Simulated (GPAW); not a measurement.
# Quasiparticle gap of AlHO2 (Pmn2_1) in GPAW, part 2 of 2

Wanted: ground state, empty states, screening and self-energy for AlHO2 (Pmn2_1).

GPAW 26.7.0; LDA and many-body steps on it, plane waves. Known limits of the many-body steps: not at the basis limit; coarse k mesh.

So far. Step 3 (Bands along the symmetry lines): The gap is 5.972 eV, as in the run before at this level. Step 4 (Empty states on the mesh, 4×2×2 mesh, 77 bands): On this mesh the gap is 5.972 eV.

**5. Screening and self-energy, 4×2×2 mesh, 67 bands, screening to 65 eV**

Now the one-shot GW correction: screening in the RPA, then the self-energy of the levels asked for.

This step: G0W0 on LDA, plane waves, PAW.

run.py reads:

```python
import json
import numpy as np
from gpaw.mpi import world
from gpaw.response.g0w0 import G0W0

gw = G0W0('full.gpw',
    filename='gw',
    kpts=[0],
    bands=(14, 18),
    ecut=65,
    nbands=67,
    integrate_gamma='WS',
    ppa=True)
gw.calculate()
res = {mode: {k: v for k, v in r.items() if k != 'sigma_eskwn'}
       for mode, r in gw.all_results.items()}

if world.rank == 0:
    with open('result.json', 'w') as f:
        json.dump(res, f, default=lambda x: x.tolist())
```

On the command line:

```bash
$ mpirun -n 4 gpaw python run.py
```

Numbers of over 12 decimals in the logs are rounded to 6 here.

What it wrote:

```text
Using integrator: PointIntegrator
FrequencyGridDescriptor(from 0.000+0.000j to 0.000+27.211j eV, 2 points)
Nonperiodic BCs:  [False False False]
Using integrator: PointIntegrator
FrequencyGridDescriptor(from 0.000+0.000j to 0.000+27.211j eV, 2 points)
Nonperiodic BCs:  [False False False]
  ___  _ _ _
 |   || | | |
 | | || | | |
 |__ ||_____|
 |___|

BZ k-points: Symmetries present (total): 2

  [... matrices ...]
16 k-points: 4 x 2 x 2 Monkhorst-Pack grid + [1/8,1/4,1/4]
12 k-points in the irreducible part of the Brillouin zone
       k-points in crystal coordinates                weights
   0:     0.00000000    0.00000000    0.00000000          1/16
   1:     0.00000000    0.00000000    0.50000000          1/16
   2:     0.00000000    0.50000000    0.00000000          1/16
   3:     0.00000000    0.50000000    0.50000000          1/16
   4:     0.25000000    0.00000000    0.00000000          2/16
   5:     0.25000000    0.00000000    0.50000000          2/16
   6:     0.25000000    0.50000000    0.00000000          2/16
   7:     0.25000000    0.50000000    0.50000000          2/16
   8:     0.50000000    0.00000000    0.00000000          1/16
   9:     0.50000000    0.00000000    0.50000000          1/16
          ...
  11:     0.50000000    0.50000000    0.50000000          1/16

Distributing spins, k-points and bands (1 x 1 x 4) over 4 processes
Number of blocks: 1

Quasi particle states:
k-points (IBZ indices): [0]
Band range: (14, 18)
  [... matrices ...]
Computational parameters:
Plane wave cut-off: 65 eV
Number of bands: 67
Coulomb cutoff: None
Broadening: 0.1 eV

fxc modes: GW
Kernel: RPA
Using Godby-Needs plasmon-pole approximation:
  Fitting energy: i*E0, E0 = 1.000 Hartree
Summing all q:

Calculating screened Coulomb potential
No Coulomb truncation
FrequencyGridDescriptor(from 0.000+0.000j to 0.000+27.211j eV, 2 points)
Removing empty qpoint cache files...

Calculating chi0 body with:
    Ground state adapter containing:
    Number of spins: 1
    Number of kpoints: 16
    Number of irreducible kpoints: 12
    Number of completely occupied states: 16
    Number of partially occupied states: 16
    Occupied states memory: 2.53125 M / cpu

    Linear response parametrization:
    q_c: [0.0, 0.0, 0.0]
    Number of frequency points: 2
    Planewave cutoff: 65.0
    Number of bands: 67
    Number of planewaves: 69
    Broadening (eta): 1e-06
    comm.size: 4
    kncomm.size: 4
    blockcomm.size: 1

    Memory estimate of potentially large arrays:
        chi0_wGG: 0.145294 M / cpu
Integrating chi0 body.

Symmetries of q_c:
    Direct symmetries (Uq -> q): 2
    Indirect symmetries (TUq -> q): 2
In total 4 allowed symmetries.

  [... matrices ...]
12 groups of equivalent kpoints. 25.0% reduction.

Integral kind: response function
Integrating chi0 head and wings.

Symmetries of q_c:
    Direct symmetries (Uq -> q): 2
    Indirect symmetries (TUq -> q): 2
In total 4 allowed symmetries.

  [... matrices ...]
12 groups of equivalent kpoints. 25.0% reduction.

Integral kind: response function wings

Calculating chi0 body with:
    Ground state adapter containing:
    Number of spins: 1
    Number of kpoints: 16
    Number of irreducible kpoints: 12
    Number of completely occupied states: 16
    Number of partially occupied states: 16
    Occupied states memory: 2.53125 M / cpu

    Linear response parametrization:
    q_c: [0.0, 0.0, 0.5]
[... the further q-points ...]

Results:
f:      Occupation numbers
eps:     KS-eigenvalues [eV]
vxc:     KS vxc [eV]
exx:     Exact exchange [eV]
sigma:   Self-energies [eV]
dsigma:  Self-energy derivatives
Z:       Renormalization factors
qp:      QP-energies [eV]

k-point 0 (0): (0.000, 0.000, 0.000)                GW
band       f     eps     vxc     exx   sigma  dsigma       Z      qp
                                                                   GW
  14   1.000   4.872 -21.768 -26.974   4.479  -0.217   0.822   4.275
  15   1.000   5.078 -21.574 -26.873   4.537  -0.219   0.820   4.454
  16   0.000  11.051 -16.830 -11.248  -3.496  -0.164   0.859  12.844
  17   0.000  14.001 -11.887  -5.901  -3.680  -0.150   0.870  16.006
```

Wall time 8.5 s (4 MPI ranks of Arm Neoverse V2, shared host); peak memory 1 GiB; 34 s of CPU time.

This step gave:

```
G0W0 gap on the points computed              : 8.390 eV
least direct G0W0 gap on the computed points : 8.390 eV
Z at the valence top                         : 0.8202
Z at the conduction bottom                   : 0.8594
starting gap on the mesh                     : 5.972 eV
k of the valence top                         : 0, 0, 0
k of the conduction bottom                   : 0, 0, 0
```

The gap on the mesh goes from 5.97 eV to 8.39 eV, a correction of +2.42 eV.

Limits: finite bands, cutoff and mesh; coarse k mesh. v1 is the top filled band, c1 the lowest empty one. Levels before and after the correction, in eV, zero at the valence-band top of each column:

```csv
,conduction bottom,valence top
Kohn-Sham,5.97,0.00
G0W0,8.39,0.00
```

```csv
,level,energy (eV)
Kohn-Sham,Γ v2,-0.206
Kohn-Sham,Γ v1,0.000
Kohn-Sham,Γ c1,5.972
Kohn-Sham,Γ c2,8.922
G0W0,Γ v2,-0.179
G0W0,Γ v1,0.000
G0W0,Γ c1,8.390
G0W0,Γ c2,11.552
```

**6. Where the time went**

Times are wall times on 4 MPI ranks of Arm Neoverse V2, shared host, good to a factor of about two.

```csv
step,time,share,memory (GiB)
ground state,21 s,31 %,0.78
bands along the symmetry lines,26 s,40 %,0.83
empty states on the mesh,11 s,16 %,0.75
screening and self-energy,8.5 s,13 %,1
```

**7. What came out**

| Quantity | Value |
| --- | --- |
| LDA gap | 5.97 eV, direct |
| G0W0 gap on the mesh | 8.39 eV |
| GW settings | 4×2×2 mesh, 67 bands, screening to 65 eV, Godby-Needs plasmon pole |
| known limits | not at the basis limit; coarse k mesh |

In words: G0W0 moves the gap on the mesh from 5.97 eV to 8.39 eV (+2.42 eV), with Z of 0.82 and 0.86 at the edges. Only 1 of the mesh's irreducible points was corrected, so a valley elsewhere could overtake. Bands and cutoff are finite, so the gap is not at the basis limit. The miss can reach some tenths of an eV and take either sign; the mesh is an error of its own. These stock PAW sets were not made for GW. In the G0W0 run levels were corrected at 1 k point alone, so a gap called «on the mesh» is the least over those, and an edge elsewhere would be missed. The 4×2×2 mesh is coarse for this cell, which bears on the long-range parts of exchange and screening. Mesh or cutoff lie under what a gap needs, so these runs test behaviour and cost; their gaps are not to be quoted.

[Paths, hosts, dates, memory and timing lines, banners, echoed tables and standing remarks are left out of the program output.]

[Logs are printed without paths, hosts, clocks, repeated set-up lines and the standing remarks that a program may print on its own settings, such as how far it seeks lower states.]

[Runs of the session that timed out or met a known fault of the program may be left out.]

[Hosts, paths, dates, database ids (printed as entryN), source tags and the programs' standing remarks are cut or masked in the printed files.]
